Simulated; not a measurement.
# λ, α²F and ρ(T) of GePt (Pnma), part 2 of 3

Wanted: the electron–phonon coupling λ, α²F(ω) and the phonon-limited resistivity of GePt (Pnma), on meshes from cheap to dear.

DFT PBE, scalar-relativistic, plane waves, PAW; PAW set soft_1.

So far. Step 2 (Rough relaxation): The largest force is now 0.015 eV/Å and the largest stress component 0.13 GPa. Step 3 (Relaxation): The largest force is now 0.0019 eV/Å and the largest stress component 0.013 GPa. The relaxed cell has a, b, c = 5.818, 3.759, 6.172 Å (conventional setting).

### Step 4. Relaxing tightly for phonons

Phonons are second derivatives about the minimum, so the remaining forces must be small: the thresholds are tightened.

File input.yaml:

```yaml
crystal:
  lattice:
    - [5.8182477411, 0.0, 0.0]
    - [0.0, 3.7590262554, 0.0]
    - [0.0, 0.0, 6.1720571193]
  atoms:
    - { symbol: Ge, position: [0.186643892, 0.25, 0.5888249443] }
    - { symbol: Ge, position: [0.313356108, 0.75, 0.0888249443] }
    - { symbol: Ge, position: [0.686643892, 0.25, 0.9111750557] }
    - { symbol: Ge, position: [0.813356108, 0.75, 0.4111750557] }
    - { symbol: Pt, position: [0.9976311748, 0.25, 0.1926281692] }
    - { symbol: Pt, position: [0.5023688252, 0.75, 0.6926281692] }
    - { symbol: Pt, position: [0.4976311748, 0.25, 0.3073718308] }
    - { symbol: Pt, position: [0.0023688252, 0.75, 0.8073718308] }
kpoints:
  mp_grid: { grid: [5, 8, 5] }
hamiltonian:
  xc: pbe
  pseudopotentials: { kind: paw, paw: { folder: soft_1 } }
scf:
  occupations: { method: methfessel_paxton, width: 0.2 }
output:
  forces: true
  stress: true
  eigenvalues: true
relax:
  adjacent_minimum: "off"
  f_tol: 0.001
  max_steps: 60
  cell: { stress_tol: 0.01 }
```

On the command line:

```sh
> dft run input.yaml --threads 8 --pin off --max-ram 20480MiB --backend cpu --events-out ev --progress --plain --runs-dir out
```

Numbers of over 12 decimals in the logs are rounded to 6 here.

The log of the run:

```text
[the first part of the log is left out]
  atom   2  Ge    -0.00044261     0.00000000    -0.00042105
  atom   3  Ge     0.00044261    -0.00000000     0.00042105
  atom   4  Ge    -0.00044261     0.00000000     0.00042105
  atom   5  Pt    -0.00018133    -0.00000000    -0.00064060
  atom   6  Pt     0.00018133    -0.00000000    -0.00064060
  atom   7  Pt    -0.00018133     0.00000000     0.00064060
  atom   8  Pt     0.00018133     0.00000000     0.00064060
  max |Σ_I F_I| component: 0.00e0 eV/Å
--- Stress (GPa, compression-positive) ---
[...]
cell:  # Å, volume = 134.9474 Å³
    - [5.810630, 0, 0]
    - [0, 3.768364, 2.1044883011692843e-19]
    - [0, 3.4554219947403183e-19, 6.162949]
  atoms:
    - { symbol: Ge, position: [0.186213, 0.250000, 0.589137] }
    - { symbol: Ge, position: [0.313787, 0.750000, 0.089137] }
    - { symbol: Ge, position: [0.686213, 0.250000, 0.910863] }
    - { symbol: Ge, position: [0.813787, 0.750000, 0.410863] }
    - { symbol: Pt, position: [0.997914, 0.250000, 0.192120] }
    - { symbol: Pt, position: [0.502086, 0.750000, 0.692120] }
    - { symbol: Pt, position: [0.497914, 0.250000, 0.307880] }
    - { symbol: Pt, position: [0.00208612, 0.750000, 0.807880] }
[key lines of the parts left out:]
P = ⅓ Tr σ = 0.0034 GPa (0.034 kbar)
```

The job ended after 16 s (8 threads of Arm Neoverse V2, shared host; peak memory 0.95 GiB).

Relaxation path:

```
step  energy less that of the first step (eV)  largest force component (eV/Å)  pressure (GPa)  volume (Å³)
   1                                   0.0000                          0.0277            0.01       134.99
   2                                  -0.0004                          0.0181            0.08       134.83
   3                                  -0.0006                          0.0010           -0.04       134.98
   4                                  -0.0006                          0.0006            0.00       134.95
   5                                  -0.0006                          0.0006            0.00       134.95
```

The log counts 1 steps on a newly chosen plane-wave basis, not all of them marked here; energy and pressure can jump at such steps.

```
conventional cell, symmetrised  before  after  change
                         a (Å)   5.818  5.811  -0.1 %
                         b (Å)   3.759  3.768  +0.2 %
                         c (Å)   6.172  6.163  -0.1 %
              volume (Å³/atom)   16.87  16.87  -0.0 %
```

This step gave:

```yaml
pressure: 0.003397 GPa
```

The largest force is now 6.4e-4 eV/Å and the largest stress component 0.0071 GPa, small enough for phonons.

### Step 5. Coupling and resistivity: q 1×2×1, k 3×4×3, scattering 8×8×8

The cheapest meshes give a first estimate and the cost of a run.

File input.yaml:

```yaml
crystal:
  lattice:
    - [5.8106295347, 0.0, 0.0]
    - [0.0, 3.7683644661, 0.0]
    - [0.0, 0.0, 6.1629491681]
  atoms:
    - { symbol: Ge, position: [0.1862134375, 0.25, 0.5891373902] }
    - { symbol: Ge, position: [0.3137865625, 0.75, 0.0891373902] }
    - { symbol: Ge, position: [0.6862134375, 0.25, 0.9108626098] }
    - { symbol: Ge, position: [0.8137865625, 0.75, 0.4108626098] }
    - { symbol: Pt, position: [0.9979138788, 0.25, 0.1921197681] }
    - { symbol: Pt, position: [0.5020861212, 0.75, 0.6921197681] }
    - { symbol: Pt, position: [0.4979138788, 0.25, 0.3078802319] }
    - { symbol: Pt, position: [0.0020861212, 0.75, 0.8078802319] }
kpoints:
  mp_grid: { grid: [3, 4, 3] }
hamiltonian:
  xc: pbe
  pseudopotentials: { kind: paw, paw: { folder: soft_1 } }
scf:
  occupations: { method: methfessel_paxton, width: 0.2 }
output:
  eigenvalues: true
phonons:
  method: dfpt
  qmesh: [1, 2, 1]
  temperatures: { t_max: 1000, t_step: 50 }
  qpath:
    path:
      - [[0.0, 0.0, 0.0], [0.5, 0.0, 0.0], [0.5, 0.5, 0.0], [0.0, 0.5, 0.0], [0.0, 0.0, 0.0], [0.0, 0.0, 0.5], [0.5, 0.0, 0.5], [0.5, 0.5, 0.5], [0.0, 0.5, 0.5], [0.0, 0.0, 0.5]]
      - [[0.5, 0.0, 0.0], [0.5, 0.0, 0.5]]
      - [[0.0, 0.5, 0.0], [0.0, 0.5, 0.5]]
      - [[0.5, 0.5, 0.0], [0.5, 0.5, 0.5]]
    npoints: 10
  electrical_resistivity:
    mesh: [8, 8, 8]
    temperatures: [20.0, 50.0, 80.0, 100.0, 150.0, 200.0, 273.0, 300.0, 400.0, 500.0, 600.0, 800.0]
  superconductivity: { mesh: [8, 8, 8], eliashberg_equations: false }
  electron_occupations: "off"
```

The log of the run:

```text
[...]
Crystal: 8 atoms, lattice volume = 134.947 Å³
Basis set: ecut = 420 eV, 2623 PW (Γ), exchange–correlation on 80×60×96 points (8 copies of the dense FFT grid, shifted against one another)
Bands: 77, of which v1, the nominal top of the filled ones, is band 64 counted from 1 (63 counted from 0)
Symmetry: 8 space group operations
k-points: 12 of 36
[...]
SCF iter   1: F=—  HF=-67286.313018 eV  |F-HF|=—  |Δ(HF+E_count)|=         —  Δρ=1.02e-1  dr2=1.89e1  ethr=3.10e-3  ⟨swp⟩=5.1  Hψ=2918  notcnv=0
[...]
SCF iter  12: F=-67282.383089 eV  HF=-67282.383089 eV  |F-HF|=1.46e-11  |Δ(HF+E_count)|=    0.00e0  S|Δr|=    0.00e0  Δρ=6.28e-8  dr2=8.67e-12  ethr=1.00e-12  ⟨swp⟩=10.8  Hψ=4586  notcnv=0
SCF 1 converged in 12 iterations: F = -67282.383089 eV  dr2 = 8.67e-12
[...]
phonons: the bands overlap, so this run is a metal and interpolates without the dipole-dipole term. If the crystal is really an insulator or semiconductor, its LO-TO splitting is missing
NSCF: frozen V_eff on 12 k-points
[...]
DFPT response loops at q = (0, 0, 0) (fractional): preconditioner auto → Kerker (q_TF=auto, 2.704 Å⁻¹) (partly filled bands, converged f_vac=0.002); β = 1.00, the filter's whole step (`scf.mixing.beta` (0.50) is not read by the response loops under this deck's `scf.mixing.preconditioner`; to damp them name `kerker` or `kerker_dos`, under which they read `scf.mixing.beta`, and type it under 1.00, their step now; both keys bind the ground state too); Anderson in place of MSR1; while a model of the screening serves, it and β = 1 on shorter waves in the place of filter and β
[...]
SCF iter   1: F=—  HF=-67286.313018 eV  |F-HF|=—  |Δ(HF+E_count)|=         —  Δρ=1.02e-1  dr2=1.89e1  ethr=3.10e-3  ⟨swp⟩=5.1  Hψ=2918  notcnv=0
[...]
SCF iter  12: F=-67282.383089 eV  HF=-67282.383089 eV  |F-HF|=1.46e-11  |Δ(HF+E_count)|=    0.00e0  S|Δr|=    0.00e0  Δρ=6.28e-8  dr2=8.69e-12  ethr=1.00e-12  ⟨swp⟩=3.0  Hψ=2317  notcnv=0
SCF 2 converged in 12 iterations: F = -67282.383089 eV  dr2 = 8.69e-12
[...]
SCF converged after 12 iterations
Stability not checked: this state was not tested for a lower state beside it, because cold or Methfessel-Paxton smearing, or corrected tetrahedra, fill the levels in a way that the test cannot read (fill_not_monotonic; see scf.lower_state_search)
Free energy (F): -67282.383089 eV
[...]
Internal energy: -67282.389850 eV  (E = F + TS)
E sigma→0 (E₀):  -67282.384779 eV
Entropy (-TS):   0.006761 eV (0.845 meV/atom)
Fermi energy:    16.858293 eV
[...]
--- Band table (eV; the first three rows and the last of 12) ---
  k-point 0: bands = [... 60 lower, 14.5963, 15.5255, 15.5480, 16.0317, 17.5779, 17.6908, 19.8468, 20.0649, ... 9 higher]
  k-point 1: bands = [... 60 lower, 14.7976, 15.3882, 16.3112, 16.9587, 17.8407, 18.1561, 18.8907, 19.0640, ... 9 higher]
  k-point 2: bands = [... 60 lower, 14.6419, 15.8735, 15.9151, 16.3481, 17.4168, 17.6790, 18.0069, 18.8800, ... 9 higher]
  k-point 11: bands = [... 60 lower, 14.5546, 14.5546, 14.7469, 14.7469, 17.8851, 17.8851, 19.1717, 19.1717, ... 9 higher]
--- Phonons (Γ-DFPT): 6 representative perturbations + reference (Σ response iterations 40) ---
  ASR residual: 1.629e-5 → 0.000e0 eV/Å²; symmetrization residual: 9.562e-8 eV/Å²
  ASR residual per site (eV/Å²): 1.54e-5 1.54e-5 1.54e-5 1.54e-5 1.63e-5 1.63e-5 1.63e-5 1.63e-5
  Γ frequencies (cm⁻¹): 0.00 0.00 0.00 43.07 66.78 67.58 69.95 71.31 100.60 104.49 113.04 120.28 132.90 134.95 146.96 163.07 167.13 168.59 179.18 182.85 206.38 219.08 234.13 239.96
--- Phonons (arbitrary-q DFPT): 2 irreducible q on the 1×2×1 mesh ---
  q = [0.0000, 0.0000, 0.0000] (star 1, of the zone-centre solve; hermiticity 2.13e-8, symmetrization 3.45e-13): -0.00 -0.00 -0.00 43.07 66.78 67.58 69.95 71.31 100.60 104.49 113.04 120.28 132.90 134.95 146.96 163.07 167.13 168.59 179.18 182.85 206.38 219.08 234.13 239.96
  q = [0.0000, -0.5000, 0.0000] (star 1, 6 solved perturbations in 90 linear systems a pass and spin channel, the states on 12 of 36 k-point pairs; hermiticity 2.73e-8, symmetrization 1.84e-13): 52.83 52.83 71.82 71.82 74.66 74.66 90.52 90.52 94.07 94.07 103.65 103.65 137.28 137.28 144.80 144.80 191.47 191.47 203.00 203.00 215.96 215.96 219.72 219.72
  sum rule: each row above includes the acoustic sum rule's correction from the zone centre's row sums; it moved no ω² by more than (0.25 cm⁻¹)²
  mesh force constants: q→R imaginary residual 0.00e0; ASR residual 1.629e-5 → 0.000e0 eV/Å²; symmetrization residual 5.551e-17 eV/Å²
  interpolated dispersion: 124 rows × 24 modes
  density of states and harmonic sums: on the 11×16×10 q-mesh, interpolated from the force constants of a 1×2×1 supercell (no non-analytic term)
  largest difference from the sums on the solved wave vectors: F 3.49e-1 eV, S 4.78e-4 and C_V 1.29e-4 eV/K
  zero-point energy: 0.194176 eV/cell   skipped modes (ω ≤ 0): 3   left out of the sums: 7.10e-5 of the cell's modes: C_V's classical limit lies that fraction below 3 k_B per atom; for a crystal, a wire or a layer, F and S can be off by more, and a phonons.interpolated_qmesh denser along its periods is the remedy for the sampling
--- Electrical resistivity: potentials and phonons of a 1×2×1 supercell ---
  scattering by harmonic phonons alone, with no dipole-dipole term; scattering by other electrons, impurities, surfaces and spin disorder is left out, and so is spin–orbit coupling
  the resistivity is that of a variational response, whose dependence on the energy is improved iteratively
  at the Fermi level of each mesh (of a tensor a third of its trace):
           mesh   spin    states/(eV spin)  plasma energy (eV)         λ      λ_tr    ħω_log (meV)
          8×8×8                     1.1065              4.3811    0.3808    0.4077           9.850
          4×4×4                     1.1378              4.7342    0.4080    0.4443           9.802
  resistivity on the deck's mesh, µΩ·cm:
     T (K)       trace/3  mesh converged            xx            yy            zz    lowest order   relaxation time
     20.00     1.9828e-1              no     2.3731e-1     1.4159e-1     2.1596e-1       3.0211e-1         2.0563e-1
     50.00      2.5041e0              no      3.1455e0      1.7769e0      2.5899e0        2.7777e0          2.4322e0
     80.00      5.4917e0              no      6.9925e0      3.8836e0      5.5990e0        5.7544e0          5.2850e0
    100.00      7.4587e0              no      9.5239e0      5.2755e0      7.5767e0        7.7263e0          7.1734e0
    150.00      1.2213e1              no      1.5635e1      8.6464e0      1.2359e1        1.2536e1          1.1750e1
    200.00      1.6824e1              no      2.1558e1      1.1919e1      1.6995e1        1.7231e1          1.6190e1
    273.00      2.3441e1              no      3.0063e1      1.6621e1      2.3640e1        2.3986e1          2.2563e1
    300.00      2.5873e1              no      3.3188e1      1.8352e1      2.6078e1        2.6470e1          2.4903e1
    400.00      3.4850e1              no      4.4720e1      2.4763e1      3.5068e1        3.5646e1          3.3546e1
    500.00      4.3831e1              no      5.6237e1      3.1208e1      4.4047e1        4.4830e1          4.2189e1
    600.00      5.2850e1              no      6.7780e1      3.7711e1      5.3059e1        5.4058e1          5.0866e1
    800.00      7.1090e1              no      9.1069e1      5.0928e1      7.1272e1        7.2757e1          6.8407e1
  mean free path at 20 K (of a tensor a third of its trace): 1158 nm by what each carries, 939 by the Fermi surface alone
  Hall coefficient in a weak field at 20 K (a third of the trace): -3.930e-11 m³/C (how far it moves between the two finest meshes is not known); by each state's relaxation time: -6.402e-11 m³/C; by a constant relaxation time: 4.757e-11 m³/C
[...]
the resistivity times a path that all electrons share, by the Fermi surface of the deck's mesh alone (a third of the trace): 1.824e-15 Ω·m²
  not converged in the mesh (λ; λ_tr; the resistivity at 20 K by 8.09 %; the resistivity at 50 K by 10.99 %; the resistivity at 80 K by 11.95 %; the resistivity at 100 K by 12.18 %; the resistivity at 150 K by 12.31 %; the resistivity at 200 K by 12.21 %; the resistivity at 273 K by 11.94 %; the resistivity at 300 K by 11.82 %; the resistivity at 400 K by 11.36 %; the resistivity at 500 K by 10.89 %; the resistivity  [...]
  vibrations of 2 cells: unjudged by the run; compare a larger repeat
  the changes of the potential over all sites missed a rigid shift's by 0.00 % (the site terms' by 0.04 %)
  between the force constants' wavevectors the phonons are obtained by Fourier interpolation alone: phonons.electron_occupations is off
--- Superconductivity: potentials and phonons of a 1×2×1 supercell ---
  pairing by harmonic phonons, in the closed forms alone; spin fluctuations are left out, and so is spin–orbit coupling
           mesh         λ    ħω_log (meV)  μ* declared at (meV)
          8×8×8    0.3808           9.850               12.162
          4×4×4    0.4080           9.802               12.195
  λ by the species' shares of the modes' patterns: Ge 0.0974, Pt 0.2834
  transition temperature on the deck's mesh (K), isotropic and anisotropic, restricted to the Fermi surface (FSR) and over the full bandwidth (FBW), and the last with the density of states resolved in a narrower window:
        μ*   McMillan   Allen–Dynes      iso. FSR      iso. FBW    aniso. FSR    aniso. FBW  narrow window
      0.08      0.584         0.594             -             -             -             -              -
      0.10      0.358         0.363             -             -             -             -              -
      0.12      0.198         0.200             -             -             -             -              -
      0.13      0.140         0.142             -             -             -             -              -
      0.14      0.095         0.096             -             -             -             -              -
      0.16      0.037         0.038             -             -             -             -              -
      0.20      0.002         0.002             -             -             -             -              -
  not judged without the Eliashberg equations: between neighbouring meshes, the two finest first, λ moves by 7.16 %
  vibrations of 2 cells: unjudged by the run; compare a larger repeat
[...]
```

The job ended after 2.1 min (8 threads; peak memory 3.2 GiB).

In the SCF lines HF is the Harris–Foulkes energy and dr2 the Hartree energy of the density residual, in eV; the loop may stop once dr2 is under the threshold and the program's other checks hold. Hψ counts applications of the Hamiltonian.

Numbers from this step:

```
zero-point energy                                                              : 0.1942 eV/cell
share of imaginary modes in the plain interpolation between solved wavevectors : 0
highest frequency, solved or plainly interpolated                              : 240 cm⁻¹
Debye temperature (second moment)                                              : 266 K
resistivity at 300 K                                                           : 25.87 μΩ cm, mean of the axes
coupling constant λ                                                            : 0.3808
density of states at the Fermi level                                           : 1.107 states/eV a spin and cell
log mean phonon energy ħω_log                                                  : 9.85 meV
transport coupling constant λ_tr                                               : 0.4556, 0.375, 0.3924 (xx, yy, zz)
Drude plasma energy                                                            : 3.99, 4.91, 4.189 eV (xx, yy, zz)
resistivity times mean free path                                               : 20.49, 15.12, 19.11 × 10⁻¹⁶ Ω m² (xx, yy, zz)
second-moment phonon energy ħω₂                                                : 12.16 meV
```

Resistivity, by row:

```csv
T (K),ρ_xx (μΩ cm),ρ_yy,ρ_zz,"ρ by Ziman's lowest order, mean","ρ by relaxation times, mean",within 2 % of the coarser mesh
20,0.2373,0.1416,0.216,0.3021,0.2056,no
50,3.145,1.777,2.59,2.778,2.432,no
80,6.993,3.884,5.599,5.754,5.285,no
100,9.524,5.276,7.577,7.726,7.173,no
150,15.63,8.646,12.36,12.54,11.75,no
200,21.56,11.92,16.99,17.23,16.19,no
273,30.06,16.62,23.64,23.99,22.56,no
300,33.19,18.35,26.08,26.47,24.9,no
400,44.72,24.76,35.07,35.65,33.55,no
500,56.24,31.21,44.05,44.83,42.19,no
600,67.78,37.71,53.06,54.06,50.87,no
800,91.07,50.93,71.27,72.76,68.41,no
```

By its own test the run is not converged in the mesh. λ = 0.381 and 25.9 μΩ cm at 300 K. The run's own test puts 12 % between its two finest meshes on the component of the resistivity at 300 K that moves most, so it is not converged.

### Step 6. Coupling and resistivity: q 1×2×1, k 4×6×4, scattering 8×8×8

The next rung changes the k mesh of the density and its response.

input.yaml: that of step 5 with these lines changed.

```diff
@@ -15,3 +15,3 @@
 kpoints:
-  mp_grid: { grid: [3, 4, 3] }
+  mp_grid: { grid: [4, 6, 4] }
 hamiltonian:
@@ -37,3 +37,2 @@
     temperatures: [20.0, 50.0, 80.0, 100.0, 150.0, 200.0, 273.0, 300.0, 400.0, 500.0, 600.0, 800.0]
-  superconductivity: { mesh: [8, 8, 8], eliashberg_equations: false }
-  electron_occupations: "off"
+  superconductivity: { mesh: [8, 8, 8] }
```

The log of the run:

```text
[...]
Crystal: 8 atoms, lattice volume = 134.947 Å³
Basis set: ecut = 420 eV, 2623 PW (Γ), exchange–correlation on 80×60×96 points (8 copies of the dense FFT grid, shifted against one another)
Bands: 77, of which v1, the nominal top of the filled ones, is band 64 counted from 1 (63 counted from 0)
Symmetry: 8 space group operations
k-points: 36 of 96
[...]
gaps at the Fermi level over the full bandwidth under μ* = 0.1, 0.076 K: 0.025 to 0.070 meV
[...]
not converged in the mesh (λ, the transition temperature): between neighbouring meshes, the two finest first, λ moves by 6.99 % and the anisotropic transition temperature over the full bandwidth at μ* = 0.13 by 94.30 %; converged means that the two finest part by at most 2.00 % and 5.00 %
  vibrations of 2 cells: unjudged by the run; compare a larger repeat
[...]
[key lines of the parts left out:]
SCF converged after 13 iterations
Free energy (F): -67282.542634 eV
Fermi energy:    16.911140 eV
```

It took 3.3 min on 8 threads; peak memory 2.1 GiB; 25 min of CPU time.

Numbers from this step:

```yaml
zero_point_energy: 0.1969 eV/cell
highest_frequency_solved_or_plainly_interpolated: 240.8 cm⁻¹
debye_temperature_second_moment: 269 K
resistivity_at_300_k: 24.72 μΩ cm, mean of the axes
coupling_constant_lambda: 0.365
density_of_states_at_the_fermi_level: 1.108 states/eV a spin and cell
log_mean_phonon_energy_omega_log: 10.25 meV
transport_coupling_constant_lambda_tr: 0.439, 0.3548, 0.3756 (xx, yy, zz)
drude_plasma_energy: 3.987, 4.91, 4.185 eV (xx, yy, zz)
second_moment_phonon_energy_omega: 12.54 meV
```

Some states were left unconverged by the eigensolver. By its own test the run is not converged in the mesh. λ = 0.365 and 24.7 μΩ cm at 300 K, against 0.381 and 25.9 in the run with q 1×2×1, k 3×4×3, scattering 8×8×8 (-4.1 % and -4.4 %). The run's own test puts 12 % between its two finest meshes on the component of the resistivity at 300 K that moves most, more than that change; on the next coarser mesh the mean ρ changes by -5.0 % between the two runs, against -4.4 % on the finest.

(Continued in part 3 of 3.)

[Logs are printed without paths, hosts, clocks, repeated set-up lines and the standing remarks that a program may print on its own settings, such as how far it seeks lower states.]

[Hosts, paths, dates, database ids (printed as entryN), source tags and the programs' standing remarks are cut or masked in the printed files.]
